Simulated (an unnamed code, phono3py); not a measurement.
## Phonon transport in BaO (Fm-3m)

Aim: the lattice thermal conductivity of BaO against temperature, and which phonons carry it.

What experiment has found for this phase:
- thermal conductivity 2.3 W/m/K near room temperature (given in “Combining the AFLOW GIBBS and Elastic Libraries to efficiently and robustly screen thermo-mechanical properties of solids”, 2017, arXiv:1611.05714)
- thermal conductivity 2.3 W/m/K near room temperature (given in “Predicting the lattice thermal conductivity of solids by solving the Boltzmann transport equation: AFLOW - AAPL an automated, accurate and efficient framework”, 2017, arXiv:1611.05481)

Method: DFT LDA, scalar-relativistic, plane waves, PAW, in the unnamed code.

Report form: the programs' logs are mostly left out.

The database entry behind the starting cell differs from later determinations by our own check (about 0.7 % short), so it need not match the best structure at ambient conditions.

**1. Starting point**

Symmetry: Fm-3m, No. 225, cubic system. Conventional cell: a = 5.500 Å, b = 5.500 Å, c = 5.500 Å, α = 90.00°, β = 90.00°, γ = 90.00°. Nearest to Ba lie 6 O at 2.75 Å. Nearest to O lie 6 Ba at 2.75 Å. Farther neighbours and most contacts between anions are not listed.

**2. A first coarse run**

A cheap single point shows whether the cell is a metal or an insulator and how far it is from rest; that sets the k-mesh and the occupations of what follows.

Contents of input.yaml:

```yaml
crystal:
  lattice:
    - [0.0, 2.75, 2.75]
    - [2.75, 0.0, 2.75]
    - [2.75, 2.75, 0.0]
  atoms:
    - { symbol: Ba, position: [0.0, 0.0, 0.0] }
    - { symbol: O, position: [0.5, 0.5, 0.5] }
kpoints:
  mp_grid: { grid: [6, 6, 6] }
hamiltonian:
  xc: lda
scf:
  occupations: { method: gaussian, width: 0.1 }
output:
  forces: true
  stress: true
  eigenvalues: true
```

Launch:

```sh
dft run input.yaml --threads 16 --pin off --max-ram 30720MiB --backend cpu --events-out ev --progress --plain --runs-dir out
```

Elapsed: 0.49 s, on 16 threads of Arm Neoverse N1, shared host; peak memory 0.32 GiB; 2.2 s of CPU time.

Numbers from this step:

* pressure: -2.867 GPa
* gap on the k-mesh: 1.827 eV
* volume per atom: 20.80 Å³

The start is under -2.9 GPa at this level and looks like an insulator or semiconductor on this mesh.

**3. Finding the static equilibrium**

Phonons are second derivatives about a minimum, so cell and atoms are relaxed first, inside the symmetry of the start.

input.yaml, the sections that differ from step 2:

```yaml
kpoints:
  mp_grid: { grid: [8, 8, 8] }
scf:
  occupations: { method: gaussian, width: 0.02 }
output:
  forces: true
  stress: true
  eigenvalues: true
  write_density: true
  write_potential: true
  elf: true
  volumetric_format: npy
relax:
  adjacent_minimum: "off"
  f_tol: 0.005
  max_steps: 80
  cell: { stress_tol: 0.05 }
# crystal, hamiltonian: as in step 2
```

The job ended after 2.9 s (16 threads; peak memory 0.38 GiB).

Relaxation path:

| step | energy less that of the first step (eV) | largest force component (eV/Å) | pressure (GPa) | volume (Å³) |
| --- | --- | --- | --- | --- |
| 1 | 0.0000 | 0.0000 | -2.87 | 41.59 |
| 2 | 0.0425 | 0.0000 | 7.86 | 37.25 |
| 3 | -0.0161 | 0.0000 | -0.36 | 40.34 |
| 4 | -0.0168 | 0.0000 | 0.02 | 40.16 |
| 5* | -0.0136 | 0.0000 | -0.11 | 40.16 |
| 6 | -0.0137 | 0.0000 | 0.00 | 40.11 |
| 7* | -0.0137 | 0.0000 | -0.01 | 40.11 |

Relaxation steps marked * repeat the geometry before them on a plane-wave basis chosen anew for their cell, so energy and pressure can jump there. Relaxation step 2 was tried and not accepted.

The run keeps the 48 symmetry operations that it works with, so distortions that break them were not tested.

| conventional cell, symmetrised | before | after | change |
| --- | --- | --- | --- |
| a (Å) | 5.500 | 5.434 | -1.2 % |
| b (Å) | 5.500 | 5.434 | -1.2 % |
| c (Å) | 5.500 | 5.434 | -1.2 % |
| volume (Å³/atom) | 20.80 | 20.06 | -3.6 % |

The relaxed structure:

```xyz
2
Lattice="0.0000 2.7170 2.7170 2.7170 0.0000 2.7170 2.7170 2.7170 0.0000" Properties=species:S:1:pos:R:3 pbc="T T T"
Ba    0.0000    0.0000    0.0000
O     2.7170    2.7170    2.7170
```

Numbers from this step:

```
pressure          : -0.006464 GPa
gap on the k-mesh : 1.685 eV
volume per atom   : 20.06 Å³
```

Electrostatic potential energy in the ac plane of the conventional cell at fractional y = 0.000, with atoms of Ba and O within 0.2 Å of it. With pseudopotentials it is smooth inside the atoms' cores, unlike the true potential.

Ten even steps from '_' (-34 eV) to '@' (13 eV), each cell a mean:
```
____--##@@@@--__..##@@%%++..__
..--++%%@@@@%%**##@@@@@@##==::
++**%%@@@@@@@@@@@@@@@@@@%%##**
@@@@@@@@@@@@%%%%%%%%@@@@@@@@@@
@@@@@@@@%%##++--==**%%@@@@@@@@
--**@@@@%%==..__..--**@@@@%%==
__::@@@@##--______..++%%@@**__
__==@@@@##--______::++%%@@##..
**%%@@@@%%++::..::==##@@@@@@##
@@@@@@@@@@%%**++**##%%@@@@@@@@
%%%%@@@@@@@@@@@@@@@@@@@@@@%%%%
--++##%%@@@@@@@@@@@@@@@@%%**==
__..==%%@@@@**--==%%@@@@**::..
____--##@@%%::____**@@%%++..__
```
Columns run along a (5.4 Å; values clipped at the 3rd and 97th percentile), rows up along c (5.4 Å), edges of the conventional cell, whose origin can differ from the input's. Atoms in or near the plane, at fractional coordinates: Ba at (0.00, 0.00), Ba at (0.50, 0.50), O at (0.50, 0.00), O at (0.00, 0.50).

Valence density in the ac plane of the conventional cell at fractional y = 0.000, with atoms of Ba and O within 0.2 Å of it. It is the smooth field of the valence electrons, not physical close to the nuclei.

Ten steps, logarithmic in the rise over the least value, from '0' (0.1 e/Å³) to '9' (6.7 e/Å³), each cell a mean:
```
565324898632565
664213566421356
542101233200134
221001233200012
432113555421134
864235666642357
985246635653379
974236655652369
653125666531246
321012454310023
321001222100023
553112344311245
665324687522466
466435899633565
```
Columns run along a (5.4 Å), rows up along c (5.4 Å), edges of the conventional cell, whose origin can differ from the input's. Atoms in or near the plane, at fractional coordinates: Ba at (0.00, 0.00), Ba at (0.50, 0.50), O at (0.50, 0.00), O at (0.00, 0.50).

ELF in the ac plane of the conventional cell at fractional y = 0.000, with atoms of Ba and O within 0.2 Å of it. It is the smooth field of the valence electrons, not physical close to the nuclei.

Values, 14 rows by 15 columns, each cell a mean:
```
0.17 0.58 0.82 0.44 0.23 0.65 0.78 0.62 0.72 0.77 0.40 0.24 0.70 0.76 0.31
0.73 0.83 0.75 0.31 0.17 0.51 0.72 0.77 0.76 0.65 0.30 0.16 0.57 0.82 0.77
0.65 0.59 0.37 0.11 0.08 0.20 0.31 0.36 0.34 0.26 0.12 0.07 0.25 0.51 0.63
0.20 0.17 0.11 0.05 0.05 0.15 0.28 0.33 0.32 0.23 0.10 0.04 0.07 0.14 0.20
0.58 0.52 0.34 0.11 0.20 0.59 0.78 0.80 0.79 0.70 0.39 0.11 0.20 0.45 0.56
0.77 0.78 0.58 0.19 0.40 0.81 0.76 0.50 0.61 0.82 0.64 0.20 0.37 0.74 0.79
0.47 0.76 0.66 0.23 0.48 0.81 0.44 0.05 0.18 0.71 0.71 0.24 0.44 0.78 0.63
0.64 0.79 0.64 0.22 0.46 0.81 0.55 0.17 0.32 0.78 0.69 0.23 0.42 0.77 0.70
0.77 0.72 0.49 0.16 0.33 0.75 0.82 0.72 0.79 0.83 0.55 0.15 0.32 0.65 0.75
0.35 0.31 0.19 0.07 0.13 0.39 0.59 0.65 0.63 0.50 0.22 0.06 0.13 0.27 0.34
0.33 0.28 0.16 0.06 0.05 0.11 0.17 0.20 0.19 0.14 0.07 0.04 0.09 0.22 0.32
0.79 0.77 0.58 0.20 0.11 0.34 0.52 0.59 0.56 0.45 0.21 0.10 0.39 0.72 0.80
0.50 0.74 0.79 0.39 0.19 0.59 0.79 0.77 0.78 0.73 0.36 0.20 0.65 0.84 0.62
0.06 0.45 0.80 0.46 0.24 0.67 0.76 0.47 0.63 0.78 0.42 0.25 0.72 0.71 0.16
```
Columns run along a (5.4 Å), rows up along c (5.4 Å), edges of the conventional cell, whose origin can differ from the input's. Atoms in or near the plane, at fractional coordinates: Ba at (0.00, 0.00), Ba at (0.50, 0.50), O at (0.50, 0.00), O at (0.00, 0.50).

The relaxation ends with a pressure of -0.01 GPa.

**4. Tight relaxation**

The relaxation is repeated with tighter thresholds on force and stress, since phonons are sensitive to what is left; a change of mesh or smearing in the input moves the cell too.

Contents of input.yaml:

```yaml
crystal:
  lattice:
    - [0.0, 2.7170090066, 2.7170090066]
    - [2.7170090066, 0.0, 2.7170090066]
    - [2.7170090066, 2.7170090066, 0.0]
  atoms:
    - { symbol: Ba, position: [0.0, 0.0, 0.0] }
    - { symbol: O, position: [0.5, 0.5, 0.5] }
kpoints:
  mp_grid: { grid: [9, 9, 9] }
hamiltonian:
  xc: lda
scf:
  occupations: { method: fixed }
output:
  forces: true
  stress: true
  eigenvalues: true
relax:
  adjacent_minimum: "off"
  f_tol: 0.001
  max_steps: 60
  cell: { stress_tol: 0.01 }
```

It took 1 s on 16 threads; peak memory 0.36 GiB.

Little changed from the start: no atom moved by 0.005 Å and no cell edge by 0.1 %.

Numbers from this step:

```
pressure          : -0.006598 GPa
gap on the k-mesh : 1.774 eV
```

The residual pressure is -0.0066 GPa, small enough for phonons.

(Part 1 of 2 ends here.)

[Logs are printed without paths, hosts, clocks, repeated set-up lines and the standing remarks that a program may print on its own settings, such as how far it seeks lower states.]

[Hosts, paths, dates, database ids (printed as entryN), source tags and the programs' standing remarks are cut or masked in the printed files.]

[A step with changed settings may run another functional than the one named; its input shows which.]
